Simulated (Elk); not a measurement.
## Does EuCd2Sb2 carry moments in Elk?

Aim: find out whether EuCd2Sb2 carries moments when they start parallel, and what they gain.

Main program and level: Elk 11.2.3 (patched build); PBE; all-electron APW+lo, Dirac cores, scalar-relativistic bands.

## Step 1: Starting point

Symmetry: P-3m1, No. 164, trigonal system. The conventional cell has a = 4.744 Å, b = 4.744 Å, c = 7.705 Å, α = 90.00°, β = 90.00°, γ = 120.00°. Eu has 6 Sb at 3.33 Å nearest. Cd has 4 Sb at 2.89 to 3.00 Å nearest. Nearest to Sb lie 4 Cd at 2.89 to 3.00 Å and 3 Eu at 3.33 Å. Farther neighbours are not listed.

Coordinates:

```cif
data_structure
_symmetry_space_group_name_H-M 'P 1'
_symmetry_Int_Tables_number 1
_cell_length_a 4.7439
_cell_length_b 4.7439
_cell_length_c 7.7045
_cell_angle_alpha 90.000
_cell_angle_beta 90.000
_cell_angle_gamma 120.000
_cell_volume 150.16
loop_
_atom_site_label
_atom_site_type_symbol
_atom_site_fract_x
_atom_site_fract_y
_atom_site_fract_z
_atom_site_occupancy
Eu1 Eu 0.00000 0.00000 0.00000 1
Cd2 Cd 0.66667 0.33333 0.36530 1
Cd3 Cd 0.33333 0.66667 0.63470 1
Sb4 Sb 0.66667 0.33333 0.75441 1
Sb5 Sb 0.33333 0.66667 0.24559 1
```

The cell comes from a database of computed structures and need not be the stable phase.

## Step 2: Order 1, typed as ferro +

Parallel moments need no larger cell; this start tests for a ferromagnetic state only.

Moments are seeded by fields in the spheres (the last three columns under atoms), set against the wanted direction and reduced each loop.

Input file elk.in:

```
tasks
  0
  33
  73

xctype
  20

reducebf
  0.6

epsengy
  1e-05

maxscl
  100

rgkmax
  7.0

nempty
  12

swidth
  0.003

lmaxi
  3

spinpol
  .true.

sppath
  './'

avec
  8.96471255159 0.00000000000 0.00000000000
  -4.48235627580 7.76366880726 0.00000000000
  0.00000000000 0.00000000000 14.55942926350

atoms
  3
  'Eu.in'
  1
  0.0000000000 0.0000000000 0.0000000000   0.000000 0.000000 -0.500000
  'Cd.in'
  2
  0.6666666700 0.3333333300 0.3653041900   0.000000 0.000000 0.000000
  0.3333333300 0.6666666700 0.6346958100   0.000000 0.000000 0.000000
  'Sb.in'
  2
  0.6666666700 0.3333333300 0.7544120900   0.000000 0.000000 0.000000
  0.3333333300 0.6666666700 0.2455879100   0.000000 0.000000 0.000000

ngridk
  6 6 6

plot3d
  0 0 0
  1 0 0
  0 1 0
  0 0 1
  24 24 39
```

Command:

```console
OMP_NUM_THREADS=2 elk
```

Numbers of over 12 decimals in the logs are rounded to 6 here.

The program printed:

```text
Warning(gndstate): core states of species 2 leak from the muffin-tin :   0.2416497959E-03
Warning(gndstate): core states of species 3 leak from the muffin-tin :   0.7921099510E-03

--- INFO.OUT ---
┌─────────────────────────┐
│ Elk code version 11.2.3 │
└─────────────────────────┘

All units are atomic (Hartree, Bohr, etc.)

┌─────────────────────────────────────────────────┐
│ Ground-state run starting from atomic densities │
└─────────────────────────────────────────────────┘

Lattice vectors :
   8.964712552       0.000000000       0.000000000
  -4.482356276       7.763668807       0.000000000
   0.000000000       0.000000000       14.55942926

Reciprocal lattice vectors :
  0.7008797294      0.4046531004      -0.000000000
   0.000000000      0.8093062009       0.000000000
   0.000000000      -0.000000000      0.4315543689

Unit cell volume      :    1013.322579
Brillouin zone volume :   0.2447889927

Muffin-tin inner radius fraction :   0.1000000000E-01

Nuclei treated as point charges

Species : 1 (Eu)
 parameters loaded from : Eu.in
 name : europium
 nuclear charge    :   -63.00000000
 electronic charge :    63.00000000
 atomic mass :    277013.4259
 muffin-tin radius :    2.800000000
 number of radial points in muffin-tin :   1393
 inner part over the whole radius :   0.9899008687E-02
 number on inner part of muffin-tin    :    997
 approximate nuclear radius :   0.9548609764E-04
 number of mesh points to nuclear radius :    510
 atomic positions (lattice), magnetic fields (Cartesian) :
  1 :   0.00000000  0.00000000  0.00000000    0.00000000  0.00000000 -0.50000000

Species : 2 (Cd)
 parameters loaded from : Cd.in
 name : cadmium
 nuclear charge    :   -48.00000000
 electronic charge :    48.00000000
 atomic mass :    204912.7176
 muffin-tin radius :    2.600000000
 number of radial points in muffin-tin :   1193
 inner part over the whole radius :   0.9972693929E-02
 number on inner part of muffin-tin    :    850
 approximate nuclear radius :   0.8708852602E-04
 number of mesh points to nuclear radius :    426
 atomic positions (lattice), magnetic fields (Cartesian) :
  1 :  -0.33333333  0.33333333  0.36530419    0.00000000  0.00000000  0.00000000
  2 :   0.33333333 -0.33333333 -0.36530419    0.00000000  0.00000000  0.00000000

Species : 3 (Sb)
 parameters loaded from : Sb.in
 name : antimony
 nuclear charge    :   -51.00000000
 electronic charge :    51.00000000
 atomic mass :    221954.9021
 muffin-tin radius :    2.600000000
 number of radial points in muffin-tin :   1193
 inner part over the whole radius :   0.9886087340E-02
 number on inner part of muffin-tin    :    850
 approximate nuclear radius :   0.8886795689E-04
 number of mesh points to nuclear radius :    429
 atomic positions (lattice), magnetic fields (Cartesian) :
  1 :  -0.33333333  0.33333333 -0.24558791    0.00000000  0.00000000  0.00000000
  2 :   0.33333333 -0.33333333  0.24558791    0.00000000  0.00000000  0.00000000

Total number of atoms per unit cell :    5
Total muffin-tin volume :    386.4410291
 ratio of muffin-tin to unit cell volume :   0.3813603260

Spin treatment :
 spin-polarised
 global magnetic field (Cartesian) :    0.000000000       0.000000000       0.000000000
 collinear magnetisation in z-direction

Number of Bravais lattice symmetries :   24
Number of crystal symmetries         :   12
Crystal has inversion symmetry
Real symmetric eigensolver will be used

k-point grid :      6     6     6
k-point offset :    0.000000000       0.000000000       0.000000000
k-point set is reduced with full crystal symmetry group
Total number of k-points :       34

Muffin-tin radius times maximum |G+k| :    7.000000000
 using average radius
Maximum |G+k| for APW functions       :    2.651515152
Maximum (1/2)|G+k|²                   :    3.515266299
Maximum |G| for potential and density :    12.00000000
Constant for pseudocharge density :    8
 order of it for each species :   15  15  15
 order of it for pair densities of each species (exact exchange by exxq0 0: 15) :   11   9   9
Radial integration step length :    1

G-vector grid sizes :     35    35    56
Number of G-vectors :    29575

Maximum angular momentum used for
 APW functions            :    8
 outer part of muffin-tin :    6
 inner part of muffin-tin :    3

Total nuclear charge    :   -261.0000000
Total core charge       :    178.0000000
Total valence charge    :    83.00000000
Total excess charge     :    0.000000000
Total electronic charge :    261.0000000

Effective Wigner radius, rₛ :   0.9750035592

Number of empty states         :     60
Total number of valence states :    204
Total number of core states    :    178

Third-order local-orbitals added for an l without core states : T
Total number of local-orbitals :     98

Exchange-correlation functional :     20     0     0
 Perdew-Burke-Ernzerhof, Phys. Rev. Lett. 77, 3865 (1996)
 gradient requirement :    1
 generalised gradient approximation (GGA)

Smearing type :    3
 Fermi-Dirac
Smearing width :   0.3000000000E-02
Effective electronic temperature (K) :    947.3250744

Mixing type :    3
 Broyden mixing, J. Phys. A: Math. Gen. 17, L317 (1984)

Kohn-Sham potential initialised from atomic data

┌──────────────────────────────┐
│ Self-consistent loop started │
└──────────────────────────────┘

┌─────────────────┐
│ Loop number : 1 │
└─────────────────┘

Energies :
 Fermi                       :     0.120065
 sum of occupied eigenvalues :     -21280.990993807
 electron kinetic            :      37206.743888659
 core electron kinetic       :      36368.313238155
 Coulomb                     :     -71325.607594063
 Coulomb potential           :     -57327.307116090
 nuclear-nuclear             :     -3272.0011317410
 electron-nuclear            :     -78847.366593838
 Hartree                     :      10793.760131516
 Madelung                    :     -42661.954036018
 xc potential                :     -1159.9327864586
 xc effective B-field        :    -0.536903
 external B-field            :      0.000000
 exchange                    :     -879.61837736471
 correlation                 :     -14.219343410839
 electron entropic           :    -0.44760211004300E-02
 total energy                :     -35012.705902200
 (external B-field energy excluded from total)

Density of states at Fermi energy :    125.2319988
 (states/Hartree/unit cell)

Estimated indirect band gap :   0.1757213039E-02
 from k-point 8 to k-point 1
Estimated direct band gap   :   0.4548989224E-02
 at k-point 10

Charges :
 core                        :    178.0000000
 valence                     :    83.00000000
 interstitial                :    8.860142411
 muffin-tins (core leakage)
  species : 1 (Eu)
[...]
atom 2                    :  -0.5949534209E-02
 total in muffin-tins        :    6.512262575
 total moment                :    6.778889521

┌─────────────────┐
│ Loop number : 2 │
└─────────────────┘

Energies :
 Fermi                       :     0.119248
 sum of occupied eigenvalues :     -21281.040596090
 electron kinetic            :      37202.678060580
 core electron kinetic       :      36363.691980653
 Coulomb                     :     -71326.830438470
 Coulomb potential           :     -57325.249436046
 nuclear-nuclear             :     -3272.0011317410
 electron-nuclear            :     -78851.872965688
 Hartree                     :      10797.043658959
 Madelung                    :     -42664.205720447
 xc potential                :     -1157.9676687056
 xc effective B-field        :    -0.546625
 external B-field            :      0.000000
 exchange                    :     -879.71867286558
 correlation                 :     -14.220043116366
 electron entropic           :    -0.39895432780788E-02
 total energy                :     -35018.095083416
 (external B-field energy excluded from total)

Density of states at Fermi energy :    109.1492847
 (states/Hartree/unit cell)

Estimated indirect band gap :   0.9427754852E-03
 from k-point 8 to k-point 12
Estimated direct band gap   :   0.3383186389E-02
 at k-point 1

Charges :
 core                        :    178.0000000
 valence                     :    83.00000000
 interstitial                :    8.823374803
 muffin-tins (core leakage)
  species : 1 (Eu)
   atom 1                    :    60.80256013     (  0.1897738533E-04)
  species : 2 (Cd)
   atom 1                    :    46.42432660     (  0.2530020475E-03)
   atom 2                    :    46.42432660     (  0.2530020475E-03)
  species : 3 (Sb)
   atom 1                    :    49.26270593     (  0.8022540355E-03)
   atom 2                    :    49.26270593     (  0.8022540355E-03)
 total in muffin-tins        :    252.1766252
 total calculated charge     :    260.9971991
 total charge                :    261.0000000
 error                       :   0.2800870066E-02

Moments :
 interstitial                :   0.2545905173
 muffin-tins
  species : 1 (Eu)
   atom 1                    :    6.559166844
  species : 2 (Cd)
   atom 1                    :   0.9028697472E-02
   atom 2                    :   0.9028697472E-02
  species : 3 (Sb)
   atom 1                    :  -0.7209524867E-02
   atom 2                    :  -0.7209524867E-02
 total in muffin-tins        :    6.562805190
 total moment                :    6.817395707

RMS change in Kohn-Sham potential (target) :    2.445658185     (  0.1000000000E-05)
Absolute change in total energy (target)   :    5.389181215     (  0.1000000000E-04)

[... loops 3 to 21 left out ...]

┌──────────────────┐
│ Loop number : 22 │
└──────────────────┘

Energies :
 Fermi                       :     0.201925
 sum of occupied eigenvalues :     -21259.581518430
 electron kinetic            :      37217.979543542
 core electron kinetic       :      36367.503746331
 Coulomb                     :     -71335.127804875
 Coulomb potential           :     -57309.490603609
 nuclear-nuclear             :     -3272.0011317410
 electron-nuclear            :     -78884.062096497
 Hartree                     :      10820.935423363
 Madelung                    :     -42680.382503071
 xc potential                :     -1167.4684046744
 xc effective B-field        :    -0.602053
 external B-field            :      0.000000
 exchange                    :     -880.48418963683
 correlation                 :     -14.227641725831
 electron entropic           :    -0.10315616266358E-02
 total energy                :     -35011.861124258
 (external B-field energy excluded from total)

Density of states at Fermi energy :    24.25583523
 (states/Hartree/unit cell)

Estimated indirect band gap :   0.2828767843E-02
 from k-point 4 to k-point 1
Estimated direct band gap   :   0.5255674178E-02
 at k-point 1

Charges :
 core                        :    178.0000000
 valence                     :    83.00000000
 interstitial                :    8.504288148
 muffin-tins (core leakage)
  species : 1 (Eu)
   atom 1                    :    61.05079271     (  0.1834186857E-04)
  species : 2 (Cd)
   atom 1                    :    46.60992075     (  0.2416497994E-03)
   atom 2                    :    46.60992075     (  0.2416497994E-03)
  species : 3 (Sb)
   atom 1                    :    49.11253882     (  0.7921099686E-03)
   atom 2                    :    49.11253882     (  0.7921099686E-03)
 total in muffin-tins        :    252.4957119
 total calculated charge     :    260.9973158
 total charge                :    261.0000000
 error                       :   0.2684222248E-02

Moments :
 interstitial                :   0.1591410221
 muffin-tins
  species : 1 (Eu)
   atom 1                    :    6.863424011
  species : 2 (Cd)
   atom 1                    :  -0.5404980449E-02
   atom 2                    :  -0.5404980449E-02
  species : 3 (Sb)
   atom 1                    :  -0.3178971467E-01
   atom 2                    :  -0.3178971467E-01
 total in muffin-tins        :    6.789034621
 total moment                :    6.948175643

RMS change in Kohn-Sham potential (target) :   0.2514319053E-06 (  0.1000000000E-05)
Absolute change in total energy (target)   :   0.6861198926E-05 (  0.1000000000E-04)

Convergence targets achieved

┌──────────────────┐
│ Loop number : 23 │
└──────────────────┘

Energies :
 Fermi                       :     0.201925
 sum of occupied eigenvalues :     -21259.581541259
 electron kinetic            :      37217.979524642
 core electron kinetic       :      36367.503742963
 Coulomb                     :     -71335.127800495
 Coulomb potential           :     -57309.490627587
 nuclear-nuclear             :     -3272.0011317410
 electron-nuclear            :     -78884.062064549
 Hartree                     :      10820.935395795
 Madelung                    :     -42680.382486701
 xc potential                :     -1167.4683849954
 xc effective B-field        :    -0.602053
 external B-field            :      0.000000
 exchange                    :     -880.48418885153
 correlation                 :     -14.227641716979
 electron entropic           :    -0.10315678346980E-02
 total energy                :     -35011.861137989
 (external B-field energy excluded from total)

Density of states at Fermi energy :    24.25600702
 (states/Hartree/unit cell)

Estimated indirect band gap :   0.2828833302E-02
 from k-point 4 to k-point 1
Estimated direct band gap   :   0.5255534010E-02
 at k-point 1

Charges :
 core                        :    178.0000000
 valence                     :    83.00000000
 interstitial                :    8.504288267
 muffin-tins (core leakage)
  species : 1 (Eu)
   atom 1                    :    61.05079204     (  0.1834186537E-04)
  species : 2 (Cd)
   atom 1                    :    46.60992096     (  0.2416497959E-03)
   atom 2                    :    46.60992096     (  0.2416497959E-03)
  species : 3 (Sb)
   atom 1                    :    49.11253889     (  0.7921099510E-03)
   atom 2                    :    49.11253889     (  0.7921099510E-03)
 total in muffin-tins        :    252.4957117
 total calculated charge     :    260.9973158
 total charge                :    261.0000000
 error                       :   0.2684222586E-02

Moments :
 interstitial                :   0.1591462087
 muffin-tins
  species : 1 (Eu)
   atom 1                    :    6.863424974
  species : 2 (Cd)
   atom 1                    :  -0.5405156845E-02
   atom 2                    :  -0.5405156845E-02
  species : 3 (Sb)
   atom 1                    :  -0.3179256012E-01
   atom 2                    :  -0.3179256012E-01
 total in muffin-tins        :    6.789029540
 total moment                :    6.948175748

┌──────────────────────────────┐
│ Self-consistent loop stopped │
└──────────────────────────────┘

Warning : core states of species 2 leak from the muffin-tin :   0.2416497959E-03

Warning : core states of species 3 leak from the muffin-tin :   0.7921099510E-03

Wrote STATE.OUT
```

Elapsed: 13 min, on 2 threads of Arm Neoverse V2, shared host; peak memory 0.45 GiB; 26 min of CPU time.

Spin moment in the muffin-tin sphere by atom:

| atom | spin moment in the muffin-tin sphere (μB) |
| --- | --- |
| Eu1 | 6.86 |
| Cd2 | -0.01 |
| Cd3 | -0.01 |
| Sb4 | -0.03 |
| Sb5 | -0.03 |

Numbers from this step:

```yaml
density_of_states_at_the_fermi_level: 0.8914 states/eV/cell
moment_between_the_spheres: 0.1591 μB
magnetization: 6.948 μB
final_state: ferromagnetic
```

After 23 cycles the largest moment stands at 6.86 μB.

(Continued in part 2 of 2.)

[Logs and program files are shortened in this print: banners, set-up blocks, solver, clock and traceback lines can be left out without a mark of their own.]

[Logs are printed without paths, hosts, clocks, repeated set-up lines and the standing remarks that a program may print on its own settings, such as how far it seeks lower states.]

[Hosts, paths, dates, database ids (printed as entryN), source tags and the programs' standing remarks are cut or masked in the printed files.]

[Where a cell is said to come from a database of computed structures, the database is the Materials Project.]
